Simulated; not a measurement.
# The substitutional impurity B_N in AlN (F-43m) at charge +1, part 2 of 2

Aim: the structure, spin and electronic states of B_N in AlN (F-43m) with charge +1. The model is a cell of 54 host atoms with 1 N taken out and 1 B put in.

Plane-wave PAW DFT, r2SCAN; relaxation and single points of a defect supercell at fixed charge in a uniform background.

So far: The structure; Relaxing the atoms, r2SCAN.

### 3. Levels and charges at this geometry

Level of this step: plane-wave PAW DFT, r2SCAN; single point of a charged defect supercell on the structure relaxed with r2SCAN; PAW set soft_1.

The relaxed structure is kept and the sampling changed to a 2×2×2 shifted mesh. This run also reports how far each state near the gap is spread, and the spin density at the nuclei.

The sampling is now a 2×2×2 shifted mesh.

The input, qp1_M1.point/input.yaml:

```yaml
crystal:
  checkpoint: "../qp1_M1.relax.run"
  host: checkpoint
total_charge: 1
basis:
  ecutwfc: 500
  xc_grid: 2
hamiltonian:
  xc: r2scan
  pseudopotentials: { kind: paw, paw: { folder: soft_1 } }
kpoints:
  mp_grid: { grid: [2, 2, 2], shift: [0.5, 0.5, 0.5] }
magnetization:
  spin_polarized: true
  initial_magnetization: 1
  spin_locking: { lock_magnetization: hard }
scf:
  occupations: { method: fermi_dirac, width: 0.01 }
  max_iter: 80
output:
  forces: true
  eigenvalues: true
  charged_corrections:
    epsilon: 4.64
    static_epsilon: 8.51
    defect_position: [0.416667, 0.416667, 0.416667]
  eigenstates: { localisation: true }
  populations: true
  efg: {}
checkpoint:
  read: "../qp1_M1.relax.run"
  write: "../qp1_M1.point.run"
  compress: false
  write_wavefunctions: false
  write_every: 100000
```

Command:

```
$ dft run input.yaml --threads 4 --pin off --max-ram 7536MiB --backend cpu --events-out ev --progress --plain --runs-dir out
```

Numbers of over 12 decimals in the logs are rounded to 6 here.

Output:

```text
[...]
crystal.checkpoint: the structure is that of <dir>, a `relax` run, at its step 7: its result, under r2scan at a charge of 1 e; 54 atoms read, 0 with a starting moment; crystal.structure_sha256 for this input is
[...]
Crystal: 54 atoms, lattice volume = 563.102 Å³
Basis set: ecut = 500 eV, 14331 PW (Γ), exchange–correlation on 144×144×144 points (8 copies of the dense FFT grid, shifted against one another)
Bands: 161, of which v1, the nominal top of the filled ones, is band 107 counted from 1 (106 counted from 0)
Symmetry: 1 space group operations
[...]
k-points: 4 of 8 (time reversal used)
[...]
Stability of the state it starts from, as read at its close in the collinear treatment: not read, because the mixer in use, unlike msr1, does not test its closes by its own steps (another_mixer); its run was given moments
Starting moments: Σ|m| = 1 μB on 54 of 54 sites; this step starts from the density that it was given
[...]
SCF iter  21: F=-24840.322220 eV  HF=-24840.322220 eV  |F-HF|=4.40e-10  |Δ(HF+E_count)|=   1.16e-7  Δρ=2.25e-7 (↑2.06e-7 ↓2.25e-7)  dr2=3.96e-10  dr2_τ=5.18e-12  dr2_m=1.36e-10  M=1.000 μB ∫|m|=2.239 μB  ethr=1.14e-11  ⟨swp⟩=5.0  Hψ=4385  notcnv=0
SCF 1 converged in 21 iterations: F = -24840.322220 eV  dr2 = 3.96e-10
[...]
this state was not tested for a lower state beside it, because the mixer in use, unlike msr1, does not test its closes by its own steps (another_mixer; see scf.mixing.algorithm and scf.lower_state_search)
SCF converged after 21 iterations
Magnetization: 1.0000 μB (107.0000 up, 106.0000 down)
Absolute magnetization: 2.2563 μB (∫|ρ↑−ρ↓|, with the PAW one-centre terms)
[...]
Per-site moments (μB) at R_I (Å): [(-8.670675485263083e-6, 0.779349), (0.000190887, 0.777057), (-0.000167246, 0.777057), [... 51 left out ...]
Free energy (F): -24840.322220 eV
[...]
Internal energy: -24840.322220 eV  (E = F + TS)
E sigma→0 (E₀):  -24840.322220 eV
Fermi energy:    8.059401 (↑ 8.013686, ↓ 8.098760) eV
[...]
--- Forces (eV/Å), atoms counted from 1 ---
  atom   1  Al     0.05227380     0.05901575     0.05225906
  atom   2  N     -0.02863863    -0.04372840    -0.02663468
  [... 7 atoms left out ...]
  atom  10  N     -0.01334903     0.02284564     0.02224383
  [... 5 atoms left out ...]
  atom  16  N     -0.02798967    -0.03538221    -0.00762154
  [... 9 atoms left out ...]
  atom  26  N      0.02081266     0.02115307    -0.01309393
  atom  27  Al    -0.10363744    -0.03487412    -0.10211560
  atom  28  B      0.18895405    -0.01559160     0.18973570
  atom  29  Al    -0.06794290     0.05220005    -0.15150208
  [... 2 atoms left out ...]
  atom  32  N     -0.01155234    -0.03527342    -0.03332624
  atom  33  Al    -0.02067712    -0.12762621    -0.01691953
  atom  34  N     -0.07084072     0.02946693    -0.07357219
  [... 10 atoms left out ...]
  atom  45  Al    -0.15034442     0.04751541    -0.06861003
  [... 9 atoms left out ...]
  max |Σ_I F_I| component: 2.43e-2 eV/Å
--- PAW observables at the nuclei: V_zz in 10²¹ V/m², potentials from the cell's mean, atoms counted from 1 ---
  [... 18 lines on atoms farther from the defect left out ...]
  atom  10  N  V_zz =    +0.348939   η = 0.9702   by run symmetry: allowed
            electrostatic potential = -516.495022 V   contact ρ = 1411.140036 e/Å³   contact ρ_s (e/Å³): all electrons +0.189061, valence +0.251993
  [... 10 lines on atoms farther from the defect left out ...]
  atom  16  N  V_zz =    -0.509722   η = 0.2255   by run symmetry: allowed
[...]
atom  26  N  V_zz =    +0.348966   η = 0.9782   by run symmetry: allowed
[...]
atom  27  Al V_zz =    +2.704064   η = 0.0012   by run symmetry: allowed
[...]
atom  28  B  V_zz =    +0.401998   η = 0.8112   by run symmetry: allowed
[...]
atom  29  Al V_zz =    +3.296640   η = 0.0706   by run symmetry: allowed
[...]
atom  32  N  V_zz =    -0.509374   η = 0.2171   by run symmetry: allowed
[...]
atom  33  Al V_zz =    +3.434723   η = 0.0668   by run symmetry: allowed
[...]
atom  34  N  V_zz =    +0.351061   η = 0.8451   by run symmetry: allowed
[...]
atom  45  Al V_zz =    +3.301905   η = 0.0694   by run symmetry: allowed
[...]
--- Charged-cell corrections in eV (Makov–Payne, q = +1.000 e, ε = 4.640 of the electrons, 8.510 with the ions) ---
[...]
E_corr1          = +0.542727  (monopole, q²α_M/2εL)
  F Makov-Payne    = n/a  (the rows are of the electrons' constant alone; dft place-levels tells what screens the charge)
[...]
--- Band table (eV; the first three rows and the last of 8) ---
[...]
[... further k-points left out ...]
--- Löwdin populations: 54 sites ---
  site symbol       q [e]    m [muB]
     0     Al      1.8748    -0.0001
     1      N      6.0357     0.0003
  [... 7 atoms left out ...]
     9      N      6.0307     0.0592
  [... 5 atoms left out ...]
    15      N      6.0231    -0.0125
  [... 9 atoms left out ...]
    25      N      6.0306     0.0593
    26     Al      1.9387     0.0232
    27      B      3.6367     0.6438
    28     Al      1.9323     0.0854
  [... 2 atoms left out ...]
    31      N      6.0231    -0.0127
    32     Al      1.9346    -0.1090
    33      N      6.0320    -0.0573
  [... 10 atoms left out ...]
    44     Al      1.9323     0.0855
  [... 9 atoms left out ...]
  spilling = 0.007898 (of n_electrons = 213.000000)
```

Wall time 3.8 min (4 threads of Arm Neoverse V1, shared host); peak memory 2.9 GiB.

Reading the cycles: dr2 is the Hartree energy of the density residual (eV), the measure of convergence; HF is the Harris–Foulkes estimate of the energy, which meets the free energy F at convergence.

Under r2SCAN at a 2×2×2 shifted mesh the largest force component on this structure is 0.19 eV/Å, so it isn't at rest in these settings.

States next to the filling edge at the first k-point, on the run's own zero (eigenstates.tsv). The participation number counts the atoms that a state is spread over, of 54; bands count from 0.

```csv
spin,band,energy (eV),occupation,participation,largest share on,share
down,100,6.304,1.00,31.4,N40,0.05
down,101,6.354,1.00,30.4,N42,0.07
down,102,6.368,1.00,32.5,N18,0.05
down,103,6.590,1.00,24.0,N48,0.08
down,104,6.596,1.00,25.1,N14,0.07
down,105,7.545,1.00,5.0,B28,0.41
down,106,8.923,0.00,4.4,B28,0.45
down,107,9.075,0.00,4.3,B28,0.45
down,108,11.648,0.00,44.5,Al27,0.04
down,109,11.787,0.00,47.5,Al7,0.04
down,110,11.803,0.00,47.0,Al33,0.04
up,101,6.344,1.00,29.0,N18,0.07
up,102,6.351,1.00,31.4,N42,0.06
up,103,6.584,1.00,23.4,N14,0.07
up,104,6.586,1.00,24.2,N48,0.08
up,105,7.248,1.00,5.3,B28,0.41
up,106,7.453,1.00,5.3,B28,0.39
up,107,8.895,0.00,4.2,B28,0.45
up,108,11.640,0.00,44.5,Al27,0.04
up,109,11.779,0.00,47.3,Al7,0.04
up,110,11.781,0.00,47.7,Al33,0.04
up,111,12.215,0.00,50.3,Al27,0.03
```

Under r2SCAN at the first k-point of a 2×2×2 shifted mesh, the highest filled state is spin down, spread over 5 of 54 atoms, and the lowest empty one, 1.35 eV above it, is spin up, spread over 4 of 54 atoms.

Valence electrons by atom (Löwdin), nearest atoms first, with the excess over far atoms of the same element, which can also hold differences between inequivalent host sites (the log counts sites from 0):

| atom | distance from the centre (Å) | electrons | excess |
| --- | --- | --- | --- |
| B28 | 0.05 | 3.637 | - |
| Al33 | 2.07 | 1.935 | 0.056 |
| Al27 | 2.09 | 1.939 | 0.060 |
| Al45 | 2.10 | 1.932 | 0.054 |
| Al29 | 2.10 | 1.932 | 0.054 |
| N32 | 3.09 | 6.023 | -0.016 |
| N16 | 3.10 | 6.023 | -0.016 |
| N26 | 3.11 | 6.031 | -0.008 |

The largest moments in the atoms' spheres: B28 0.32, N44 0.05, N12 0.05, N30 0.05, N46 0.05, N26 0.05 μB.

From the caveats of place-levels on the r2SCAN run of this state at a 2×2×2 shifted mesh, each cut to its opening words:

- charge +1 (1 μB): its alignment with the host at atomic sites is doubtful: the mean over the far sites moves by -0.0675 eV from their farther parts to their nearer, more than [...]
- charge +1 (1 μB): flagged: stability check not made

### 4. Outcome

```yaml
charge: +1
total_moment: 1.00 μB, locked in the input
energy_over_the_lowest_state_of_this_charge_uncorrected: 0.30 eV
energy_gained_in_the_first_finished_relaxation_of_this_state_as_set_up: 3.20 eV, from the randomly displaced start
largest_displacement_from_the_ideal_sites: 0.20 Å
neighbours_of_b28: Al 2.06, Al 2.09, Al 2.09, Al 2.12, N 3.09, N 3.09, N 3.09, N 3.11, N 3.11, N 3.12, N 3.12, N 3.13, N 3.13, N 3.14 Å
correction_by_place_levels_image_charge_and_alignment_r2scan: 0.27 eV
move_of_b28_off_its_site: 0.04 Å
highest_filled_state_at_the_first_k_point: spin down, spread over 5 of 54 atoms
lowest_empty_state_at_the_first_k_point: 1.35 eV above it, spin up, spread over 4 of 54 atoms
```

At charge +1 the cell relaxes by 3.20 eV from its start (a figure that depends in part on that start) in its first finished relaxation; after the last one (r2SCAN) atoms stand up to 0.20 Å from the ideal sites; at the first k-point the highest filled state is spread over 5 of 54 atoms and the lowest empty one lies 1.35 eV above it. place-levels (r2SCAN) holds charge +1 at 3 μB (lowest) and 1 μB (0.30 eV over the lowest), and puts (+1/0) at 1.66 eV above the valence top, with a gap of 3.92 eV. Another run of this charge, with another spin or start, lies 0.30 eV lower under r2SCAN at a 2×2×2 shifted mesh, so this is not the ground state. The energy fell by 3.199 eV from the randomly displaced start; against the sites as typed, Al45 ends farthest off, by 0.20 Å, once the mean shift is taken out. Keep in mind: r2SCAN makes the gap too small and tends to spread out bound carriers; force components of up to 0.19 eV/Å remain in a run at the final settings.

[Logs are printed without paths, hosts, clocks, repeated set-up lines and the standing remarks that a program may print on its own settings, such as how far it seeks lower states.]

[Hosts, paths, dates, database ids (printed as entryN), source tags and the programs' standing remarks are cut or masked in the printed files.]

[A defect's name tells the site on which it was built; relaxed atoms can leave that site.]

[For some hosts the program warned that the k-mesh of the response run may be too coarse for force constants and the static dielectric constant; such warnings are not shown here.]
